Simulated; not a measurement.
# Mg2Ge (Fm-3m): zone-centre modes under pressure, part 2 of 2

Aim: how do the optical modes of Mg2Ge (Fm-3m) move with volume?

DFT LDA, scalar-relativistic, plane waves, PAW; PAW set soft_1.

So far: The starting structure; Bringing the structure to rest.

The database entry behind the starting cell differs from later determinations by our own check (0.1 to 0.3 % short, probably kX units), so it need not match the best structure at ambient conditions.

### Step 3. Tight relaxation

Phonons need small forces and stress, so the relaxation is finished with tight tolerances on 12×12×12 k points.

The input, input.yaml:

```yaml
crystal:
  lattice:
    - [0.0, 3.1439093445, 3.1439093445]
    - [3.1439093445, 0.0, 3.1439093445]
    - [3.1439093445, 3.1439093445, 0.0]
  atoms:
    - { symbol: Mg, position: [0.25, 0.25, 0.25] }
    - { symbol: Mg, position: [0.75, 0.75, 0.75] }
    - { symbol: Ge, position: [0.0, 0.0, 0.0] }
kpoints:
  mp_grid: { grid: [12, 12, 12] }
hamiltonian:
  xc: lda
  pseudopotentials: { kind: paw, paw: { folder: soft_1 }, xc_functional: pbe }
scf:
  occupations: { method: gaussian, width: 0.01 }
output:
  forces: true
  stress: true
  eigenvalues: true
relax:
  adjacent_minimum: "off"
  f_tol: 0.001
  max_steps: 60
  cell: { stress_tol: 0.01 }
```

On the command line:

```bash
$ dft run input.yaml --threads 4 --pin off --max-ram 10240MiB --backend cpu --events-out ev --progress --plain --runs-dir out
```

Numbers of over 12 decimals in the logs are rounded to 6 here.

What it wrote:

```text
[...]
Crystal: 3 atoms, lattice volume = 62.150 Å³
Basis set: ecut = 420 eV, 1243 PW (Γ)
Bands: 21, of which v1, the nominal top of the filled ones, is band 17 counted from 1 (16 counted from 0)
Symmetry: 48 space group operations
[...]
k-points: 72 of 1728
[...]
k-point 71: bands = [... 13 lower, -1.0980, 3.2921, 3.2921, 4.2735, 9.8721, 10.8976, 10.9545, 10.9545]
--- Relaxed structure (2 steps of the walk, 2 accepted, 1 SCFs on fresh bases) ---
[...]
cell:  # Å, volume = 62.1134 Å³
    - [0, 3.143295, 3.143295]
    - [3.143295, 0, 3.143295]
    - [3.143295, 3.143295, 0]
  atoms:
    - { symbol: Mg, position: [0.25, 0.25, 0.25] }
    - { symbol: Mg, position: [0.75, 0.75, 0.75] }
    - { symbol: Ge, position: [0, 0, 0] }
[key lines of the parts left out:]
SCF converged after 4 iterations
Free energy (F): -8019.871921 eV
Fermi energy:    7.114964 eV
P = ⅓ Tr σ = 0.0042 GPa (0.042 kbar)
```

Run time: 3.3 s. Hardware: 4 threads of AMD EPYC 7B13 (Zen 3), shared host; peak memory 0.46 GiB; 11 s of CPU time.

Little changed from the start: no atom moved by 0.005 Å and no cell edge by 0.1 %.

This step gave:

```yaml
pressure: 0.004245 GPa
gap_on_the_k_mesh: 0.1010 eV
volume_per_atom: 20.70 Å³
```

The forces vanish by symmetry and the pressure is 0.004 GPa, within the tolerances set. The cell now holds 20.70 Å³/atom.

### Step 4. Modes at rest

Phonons follow from the second derivative of the energy, found here by linear response.

The modes at rest are the reference of the series.

input.yaml, the sections that differ from step 3:

```yaml
crystal:
  lattice:
    - [0.0, 3.1432951121, 3.1432951121]
    - [3.1432951121, 0.0, 3.1432951121]
    - [3.1432951121, 3.1432951121, 0.0]
  atoms:
    - { symbol: Mg, position: [0.25, 0.25, 0.25] }
    - { symbol: Mg, position: [0.75, 0.75, 0.75] }
    - { symbol: Ge, position: [0.0, 0.0, 0.0] }
output:
  eigenvalues: true
phonons:
  method: dfpt
# kpoints, hamiltonian, scf: as in step 3
# relax: removed
```

What it wrote:

```text
zone centre: on kpoints.mp_grid the ground state, and the responses unless they are solved on pairs of k-points, stand on 163 of the mesh's 1728 k-points, reduced under 8 symmetry operations, with k and −k counted as one. Each operation leaves every solved displacement unchanged or reverses it
[...]
Crystal: 3 atoms, lattice volume = 62.113 Å³
Basis set: ecut = 420 eV, 1243 PW (Γ), exchange–correlation on 60×60×60 points (8 copies of the dense FFT grid, shifted against one another)
Bands: 21, of which v1, the nominal top of the filled ones, is band 17 counted from 1 (16 counted from 0)
Symmetry: 48 space group operations
k-points: 163 of 1728 (irreducible under 8 space group operations, time reversal used)
[...]
SCF iter   1: F=—  HF=-8020.017993 eV  |F-HF|=—  |Δ(HF+E_count)|=         —  Δρ=3.28e-2  dr2=5.95e-1  ethr=3.10e-3  ⟨swp⟩=6.1  Hψ=15684  notcnv=0
[...]
SCF iter   9: F=-8019.871922 eV  HF=-8019.871922 eV  |F-HF|=2.73e-12  |Δ(HF+E_count)|=  2.91e-11  Δρ=2.99e-8  dr2=2.37e-13  ethr=1.00e-12  ⟨swp⟩=6.0  Hψ=15263  notcnv=0
the search or the solves at the SCF's close seem to have found levels that the self-consistency loop had missed (the run counts 2). By its estimate they hold under 1e-12 electrons; where the run keeps them, the occupations were computed again with them
SCF 1 converged in 9 iterations: F = -8019.871922 eV  dr2 = 2.37e-13
[...]
DFPT response loops at Γ: preconditioner auto → Resta (q_TF=auto, 2.468 Å⁻¹)  ε∞=24.4 (no band partly filled); β = 1.00, the filter's whole step (`scf.mixing.beta` (0.50) is not read by the response loops at its default; to damp them type it under 1.00, their step now; it binds the ground state too); Broyden in place of MSR1
SCF converged after 9 iterations
Free energy (F): -8019.871922 eV
[...]
Internal energy: -8019.871922 eV  (E = F + TS)
E sigma→0 (E₀):  -8019.871922 eV
Fermi energy:    7.114964 eV
[...]
--- Band table (eV; the first three rows and the last of 163) ---
  k-point 0: bands = [... 13 lower, -2.9144, 7.0645, 7.0645, 7.0645, 8.2236, 9.9610, 9.9610, 9.9610]
  k-point 1: bands = [... 13 lower, -2.8536, 6.2808, 6.9871, 6.9871, 8.7016, 10.1024, 10.1024, 10.1332]
  k-point 2: bands = [... 13 lower, -2.6762, 5.1109, 6.8071, 6.8071, 8.7816, 10.3756, 10.3756, 10.9501]
  k-point 162: bands = [... 13 lower, -1.0980, 3.2921, 3.2921, 4.2735, 9.8721, 10.8976, 10.9545, 10.9545]
--- Phonons (Γ-DFPT): 2 representative perturbations + reference, on 163 of 1728 k-points (Σ response iterations 6) ---
  k mesh reduced under 8 symmetry operations, with k and −k counted as one. Each operation leaves every solved displacement unchanged or reverses it
  ASR residual: 2.119e-5 → 0.000e0 eV/Å²; symmetrization residual: 1.114e-6 eV/Å²
  ASR residual per site (eV/Å²): 2.12e-5 2.12e-5 1.44e-5
  Γ frequencies (cm⁻¹): 0.00 0.00 0.00 221.81 221.81 221.81 260.48 260.48 260.48
  non-analytic LO–TO correction: not included (Born effective charges unavailable; polar crystals: no LO–TO splitting at Γ)
```

Wall time 12 s (4 threads); peak memory 0.88 GiB.

This step gave:

- sum-rule residual before enforcement: 2.12e-5 eV/Å²
- point group: m-3m
- highest optical mode at the zone centre (no LO-TO term): 260.5 cm⁻¹
- lowest optical zone-centre mode: 221.8 cm⁻¹

Without the LO-TO term. Patterns of degenerate modes are one choice out of their space. Modes at Γ, with each element's share of the kinetic energy:

| mode | frequency (cm⁻¹) | symmetry | Mg % | Ge % |
| --- | --- | --- | --- | --- |
| 1 | 0.0 | acoustic | 40 | 60 |
| 2 | 0.0 | acoustic | 40 | 60 |
| 3 | 0.0 | acoustic | 40 | 60 |
| 4 | 221.8 | T1u | 60 | 40 |
| 5 | 221.8 | T1u | 60 | 40 |
| 6 | 221.8 | T1u | 60 | 40 |
| 7 | 260.5 | T2g | 100 | 0 |
| 8 | 260.5 | T2g | 100 | 0 |
| 9 | 260.5 | T2g | 100 | 0 |

Displacements in mode 6 (221.8 cm⁻¹), the largest set to 1:
```
Mg1  0.00 -0.19 -1.00
Mg2  0.00 -0.19 -1.00
Ge3  0.00  0.12  0.67
```

Displacements in mode 8 (260.5 cm⁻¹), the largest set to 1:
```
Mg1  0.00 -0.05 -1.00
Mg2  0.00  0.05  1.00
Ge3  0.00  0.00  0.00
```

Before it was imposed, the acoustic sum rule was missed by 2.1e-5 eV/Å². Small misses are needed for a sound result but don't prove that mesh and cutoff are converged. The lowest optical mode is real, 222 cm⁻¹.

### Step 5. Ground state of a member: 0.96 times the volume at rest

The cell is set to 0.96 times the volume at rest; symmetry leaves nothing else free, so this is a single point.

input.yaml, the sections that differ from step 4:

```yaml
crystal:
  lattice:
    - [0.0, 3.1008129435, 3.1008129435]
    - [3.1008129435, 0.0, 3.1008129435]
    - [3.1008129435, 3.1008129435, 0.0]
  atoms:
    - { symbol: Mg, position: [0.25, 0.25, 0.25] }
    - { symbol: Mg, position: [0.75, 0.75, 0.75] }
    - { symbol: Ge, position: [0.0, 0.0, 0.0] }
output:
  forces: true
  stress: true
  eigenvalues: true
# kpoints, hamiltonian, scf: as in step 4
# phonons: removed
```

What it wrote:

```text
[...]
Crystal: 3 atoms, lattice volume = 59.629 Å³
Basis set: ecut = 420 eV, 1211 PW (Γ)
Bands: 21, of which v1, the nominal top of the filled ones, is band 17 counted from 1 (16 counted from 0)
Symmetry: 48 space group operations
[...]
k-points: 72 of 1728
[...]
SCF iter   1: F=—  HF=-8020.009078 eV  |F-HF|=—  |Δ(HF+E_count)|=         —  Δρ=3.42e-2  dr2=6.16e-1  ethr=3.10e-3  ⟨swp⟩=6.1  Hψ=6984  notcnv=0
[...]
SCF iter   7: F=-8019.853152 eV  HF=-8019.853152 eV  |F-HF|=3.52e-8  |Δ(HF+E_count)|=   1.23e-6  Δρ=6.55e-6  dr2=2.33e-8  ethr=2.94e-10  ⟨swp⟩=3.4  Hψ=6380  notcnv=0
[...]
SCF 1 converged in 7 iterations: F = -8019.853152 eV  dr2 = 2.33e-8
[...]
SCF converged after 7 iterations
Free energy (F): -8019.853152 eV
[...]
Internal energy: -8019.853152 eV  (E = F + TS)
E sigma→0 (E₀):  -8019.853152 eV
Fermi energy:    7.497482 eV
[...]
--- Stress (GPa, compression-positive) ---
        2.502720      -0.000000       0.000000
       -0.000000       2.502720      -0.000000
        0.000000       0.000000       2.502720
  P = ⅓ Tr σ = 2.5027 GPa (25.027 kbar)
--- Band table (eV; the first three rows and the last of 72) ---
  k-point 0: bands = [... 13 lower, -2.6960, 7.4671, 7.4671, 7.4671, 8.8655, 10.4538, 10.4538, 10.4538]
  k-point 1: bands = [... 13 lower, -2.6324, 6.6973, 7.3884, 7.3884, 9.3117, 10.5992, 10.5992, 10.6568]
  k-point 2: bands = [... 13 lower, -2.4466, 5.4990, 7.2051, 7.2051, 9.3648, 10.8764, 10.8764, 11.5454]
  k-point 71: bands = [... 13 lower, -0.7703, 3.6113, 3.6113, 4.5803, 10.3025, 11.4320, 11.5100, 11.5100]
```

It took 1.4 s on 4 threads; peak memory 0.44 GiB.

Numbers from this step:

```yaml
pressure: 2.503 GPa
volume_per_atom: 19.88 Å³
gap_on_the_k_mesh: 0.06078 eV
```

The forces vanish by symmetry, at a pressure of 2.50 GPa.

### Step 6. Zone-centre modes of the member: 0.96 times the volume at rest

The zone-centre modes follow for 0.96 times the volume at rest.

Edit input.yaml of step 5 so:

```diff
@@ -17,4 +17,4 @@
 output:
-  forces: true
-  stress: true
   eigenvalues: true
+phonons:
+  method: dfpt
```

What it wrote:

```text
[...]
Crystal: 3 atoms, lattice volume = 59.629 Å³
Basis set: ecut = 420 eV, 1211 PW (Γ), exchange–correlation on 60×60×60 points (8 copies of the dense FFT grid, shifted against one another)
Bands: 21, of which v1, the nominal top of the filled ones, is band 17 counted from 1 (16 counted from 0)
Symmetry: 48 space group operations
k-points: 163 of 1728 (irreducible under 8 space group operations, time reversal used)
[...]
SCF iter   1: F=—  HF=-8020.009073 eV  |F-HF|=—  |Δ(HF+E_count)|=         —  Δρ=3.42e-2  dr2=6.16e-1  ethr=3.10e-3  ⟨swp⟩=6.1  Hψ=15832  notcnv=0
[...]
SCF iter  10: F=-8019.853153 eV  HF=-8019.853153 eV  |F-HF|=5.46e-12  |Δ(HF+E_count)|=  2.46e-11  Δρ=1.33e-7  dr2=3.26e-12  ethr=1.00e-12  ⟨swp⟩=5.1  Hψ=14838  notcnv=0
[...]
SCF 1 converged in 10 iterations: F = -8019.853153 eV  dr2 = 3.26e-12
[...]
SCF converged after 10 iterations
Free energy (F): -8019.853153 eV
[...]
Internal energy: -8019.853153 eV  (E = F + TS)
E sigma→0 (E₀):  -8019.853153 eV
Fermi energy:    7.497444 eV
[...]
--- Band table (eV; the first three rows and the last of 163) ---
  k-point 0: bands = [... 13 lower, -2.6960, 7.4670, 7.4670, 7.4670, 8.8655, 10.4538, 10.4538, 10.4538]
  k-point 1: bands = [... 13 lower, -2.6325, 6.6972, 7.3883, 7.3883, 9.3116, 10.5992, 10.5992, 10.6568]
  k-point 2: bands = [... 13 lower, -2.4467, 5.4989, 7.2051, 7.2051, 9.3647, 10.8764, 10.8764, 11.5454]
  k-point 162: bands = [... 13 lower, -0.7704, 3.6113, 3.6113, 4.5803, 10.3024, 11.4320, 11.5100, 11.5100]
[...]
ASR residual: 1.502e-4 → 0.000e0 eV/Å²; symmetrization residual: 1.902e-6 eV/Å²
  ASR residual per site (eV/Å²): 1.50e-4 1.50e-4 1.44e-5
  Γ frequencies (cm⁻¹): 0.00 0.00 0.00 238.26 238.26 238.26 274.95 274.95 274.95
[...]
```

Wall time 11 s (4 threads); peak memory 0.86 GiB.

Numbers from this step:

```yaml
gap_on_the_k_mesh: 0.06086 eV
sum_rule_residual_before_enforcement: 1.50e-4 eV/Å²
highest_optical_mode_at_the_zone_centre_no_lo_to_term: 274.9 cm⁻¹
lowest_optical_zone_centre_mode: 238.3 cm⁻¹
```

Without the LO-TO term. Patterns of degenerate modes are one choice out of their space. The modes at Γ (shares of kinetic energy by element, %):

| mode | frequency (cm⁻¹) | symmetry | Mg % | Ge % |
| --- | --- | --- | --- | --- |
| 1 | 0.0 | acoustic | 40 | 60 |
| 2 | 0.0 | acoustic | 40 | 60 |
| 3 | 0.0 | acoustic | 40 | 60 |
| 4 | 238.3 | T1u | 60 | 40 |
| 5 | 238.3 | T1u | 60 | 40 |
| 6 | 238.3 | T1u | 60 | 40 |
| 7 | 274.9 | T2g | 100 | 0 |
| 8 | 274.9 | T2g | 100 | 0 |
| 9 | 274.9 | T2g | 100 | 0 |

Without the LO-TO term the lowest optical mode is real, 238 cm⁻¹, and the highest lies at 274.9 cm⁻¹.

For the highest optical mode at the zone centre (no LO-TO term), step 4 gave 260 cm⁻¹; this run, with volume ratio 0.96, gives 275 cm⁻¹ (+6 %).

### Step 7. Ground state of a member: 1.06 times the volume at rest

The cell is set to 1.06 times the volume at rest; symmetry leaves nothing else free, so this is a single point.

input.yaml, the sections that differ from step 6:

```yaml
crystal:
  lattice:
    - [0.0, 3.204944001, 3.204944001]
    - [3.204944001, 0.0, 3.204944001]
    - [3.204944001, 3.204944001, 0.0]
  atoms:
    - { symbol: Mg, position: [0.25, 0.25, 0.25] }
    - { symbol: Mg, position: [0.75, 0.75, 0.75] }
    - { symbol: Ge, position: [0.0, 0.0, 0.0] }
output:
  forces: true
  stress: true
  eigenvalues: true
# kpoints, hamiltonian, scf: as in step 6
# phonons: removed
```

What it wrote:

```text
[...]
Crystal: 3 atoms, lattice volume = 65.840 Å³
Basis set: ecut = 420 eV, 1243 PW (Γ)
Bands: 21, of which v1, the nominal top of the filled ones, is band 17 counted from 1 (16 counted from 0)
Symmetry: 48 space group operations
[...]
k-points: 72 of 1728
[...]
P = ⅓ Tr σ = -2.8966 GPa (-28.966 kbar)
--- Band table (eV; the first three rows and the last of 72) ---
  k-point 0: bands = [... 13 lower, -3.2116, 6.5153, 6.5153, 6.5153, 7.3445, 9.2904, 9.2904, 9.2904]
  k-point 1: bands = [... 13 lower, -3.1547, 5.7043, 6.4400, 6.4400, 7.8725, 9.4195, 9.4263, 9.4263]
  k-point 2: bands = [... 13 lower, -2.9890, 4.5781, 6.2650, 6.2650, 7.9839, 9.6929, 9.6929, 10.1355]
  k-point 71: bands = [... 13 lower, -1.5453, 2.8593, 2.8593, 3.8576, 9.2834, 10.1625, 10.1925, 10.1925]
[key lines of the parts left out:]
SCF converged after 7 iterations
Free energy (F): -8019.836536 eV
Fermi energy:    6.592184 eV
```

Elapsed: 1.2 s, on 4 threads; peak memory 0.44 GiB.

This step gave:

- pressure: -2.897 GPa
- gap on the k-mesh: 0.1538 eV
- volume per atom: 21.95 Å³

The forces vanish by symmetry, at a pressure of -2.90 GPa.

### Step 8. Modes of this member: 1.06 times the volume at rest

The zone-centre modes follow for 1.06 times the volume at rest.

Edit input.yaml of step 7 so:

```diff
@@ -17,4 +17,4 @@
 output:
-  forces: true
-  stress: true
   eigenvalues: true
+phonons:
+  method: dfpt
```

What it wrote:

```text
[...]
Crystal: 3 atoms, lattice volume = 65.840 Å³
Basis set: ecut = 420 eV, 1243 PW (Γ), exchange–correlation on 64×64×64 points (8 copies of the dense FFT grid, shifted against one another)
Bands: 21, of which v1, the nominal top of the filled ones, is band 17 counted from 1 (16 counted from 0)
Symmetry: 48 space group operations
k-points: 163 of 1728 (irreducible under 8 space group operations, time reversal used)
[...]
k-point 2: bands = [... 13 lower, -2.9891, 4.5781, 6.2650, 6.2650, 7.9838, 9.6929, 9.6929, 10.1355]
  k-point 162: bands = [... 13 lower, -1.5454, 2.8592, 2.8592, 3.8576, 9.2834, 10.1625, 10.1925, 10.1925]
[...]
ASR residual: 3.000e-5 → 0.000e0 eV/Å²; symmetrization residual: 1.878e-9 eV/Å²
  ASR residual per site (eV/Å²): 3.00e-5 3.00e-5 3.99e-6
  Γ frequencies (cm⁻¹): 0.00 0.00 0.00 198.79 198.79 198.79 240.75 240.75 240.75
[...]
[key lines of the parts left out:]
SCF converged after 9 iterations
Free energy (F): -8019.836536 eV
Fermi energy:    6.592153 eV
```

Wall time 12 s (4 threads); peak memory 0.9 GiB; 45 s of CPU time.

This step gave:

```
sum-rule residual before enforcement                    : 3.00e-5 eV/Å²
highest optical mode at the zone centre (no LO-TO term) : 240.8 cm⁻¹
lowest optical zone-centre mode                         : 198.8 cm⁻¹
```

Without the LO-TO term. Patterns of degenerate modes are one choice out of their space. The modes at Γ (shares of kinetic energy by element, %):

| mode | frequency (cm⁻¹) | symmetry | Mg % | Ge % |
| --- | --- | --- | --- | --- |
| 1 | 0.0 | acoustic | 40 | 60 |
| 2 | 0.0 | acoustic | 40 | 60 |
| 3 | 0.0 | acoustic | 40 | 60 |
| 4 | 198.8 | T1u | 60 | 40 |
| 5 | 198.8 | T1u | 60 | 40 |
| 6 | 198.8 | T1u | 60 | 40 |
| 7 | 240.8 | T2g | 100 | 0 |
| 8 | 240.8 | T2g | 100 | 0 |
| 9 | 240.8 | T2g | 100 | 0 |

Displacements in mode 4 (198.8 cm⁻¹), the largest set to 1:
```
Mg1 -0.30 -1.00  0.24
Mg2 -0.30 -1.00  0.24
Ge3  0.20  0.67 -0.16
```

Displacements in mode 9 (240.8 cm⁻¹), the largest set to 1:
```
Mg1  0.00  1.00  0.85
Mg2  0.00 -1.00 -0.85
Ge3  0.00  0.00  0.00
```

Without the LO-TO term the lowest optical mode is real, 199 cm⁻¹, and the highest lies at 240.8 cm⁻¹.

For the highest optical mode at the zone centre (no LO-TO term), step 4 gave 260 cm⁻¹; this run, with volume ratio 1.06, gives 241 cm⁻¹ (-8 %).

### Step 9. The series together

The members are set side by side, also those not shown above.

Each row is one cell with its response, relaxed at fixed volume as far as symmetry leaves anything free; energies are extrapolated to zero smearing, and E0 is that at rest; members with a gap under 0.05 eV are left out; shape and atoms are relaxed in each cell where symmetry leaves them free; all runs use 12×12×12 k points and Gaussian smearing of 0.01 eV. State of the crystal along the series:

| volume ratio | V (Å³/atom) | pressure (GPa) | E - E0 (meV/atom) | gap on mesh (eV) |
| --- | --- | --- | --- | --- |
| 0.96 | 19.88 | 2.503 | 6.256 | 0.06078 |
| 0.98 | 20.29 | 1.189 | 1.515 | 0.08148 |
| 0.99 | 20.5 | 0.5814 | 0.375 | 0.0914 |
| 1 | 20.7 | 0.004245 | 0 | 0.101 |
| 1.02 | 21.12 | -1.064 | 1.393 | 0.1195 |
| 1.04 | 21.53 | -2.028 | 5.411 | 0.137 |
| 1.06 | 21.95 | -2.897 | 11.79 | 0.1537 |

Each mode is tracked from rest by its pattern, and modes that stay within 0.3 cm⁻¹ of each other stand once; members with a gap under 0.05 eV are left out; shape and atoms are relaxed in each cell where symmetry leaves them free; all runs use 12×12×12 k points and Gaussian smearing of 0.01 eV. Optical modes along the series:

| V (Å³/atom) | mode 4 T1u (cm⁻¹) | mode 7 T2g (cm⁻¹) |
| --- | --- | --- |
| 19.88 | 238.3 | 274.9 |
| 20.29 | 229.9 | 267.6 |
| 20.5 | 225.8 | 264 |
| 20.7 | 221.8 | 260.5 |
| 21.12 | 213.9 | 253.7 |
| 21.53 | 206.3 | 247.1 |
| 21.95 | 198.8 | 240.8 |

From cubic fits (parabolas where under five rows exist) of ln ω and P against ln V through the rows within about 4 % of rest: γ = −d ln ω / d ln V and dω/dP = γ ω / B. Slopes at rest:

| mode | fitted frequency at rest (cm⁻¹) | Grüneisen parameter γ | dω/dP (cm⁻¹/GPa) |
| --- | --- | --- | --- |
| mode 4 T1u | 221.8 | 1.8 | 7.1 |
| mode 7 T2g | 260.5 | 1.33 | 6.19 |

### Step 10. What came out

```json
{"members": "7", "highest optical mode at the zone centre (no LO-TO term), at rest": "260.5 cm⁻¹", "bulk modulus at rest": "56.2 GPa", "mode 4 T1u, γ": "1.80", "mode 7 T2g, γ": "1.33"}
```

**Reading.** The series spans -2.9 to 2.5 GPa, and the slope at rest gives a bulk modulus of 56 GPa. Among the modes in the table of slopes γ runs from 1.33 (mode 7 T2g) to 1.80 (mode 4 T1u). One k mesh and one cutoff serve the ground states and modes of all volumes. At volume ratio 0.9, 0.92 and 0.94 the gap on the mesh is under 0.05 eV, where mesh and smearing no longer suit, so these members are left out. These are harmonic frequencies at zero temperature: anharmonic shifts, linewidths and thermal expansion are left out. The PAW files were made for PBE; the program adapts parts of them to the functional of the run, but their partial waves stay those of PBE, an approximation that was not tested in this session. Only the zone centre was solved, so an instability at another wavevector cannot show here.

[Logs are printed without paths, hosts, clocks, repeated set-up lines and the standing remarks that a program may print on its own settings, such as how far it seeks lower states.]

[Hosts, paths, dates, database ids (printed as entryN), source tags and the programs' standing remarks are cut or masked in the printed files.]
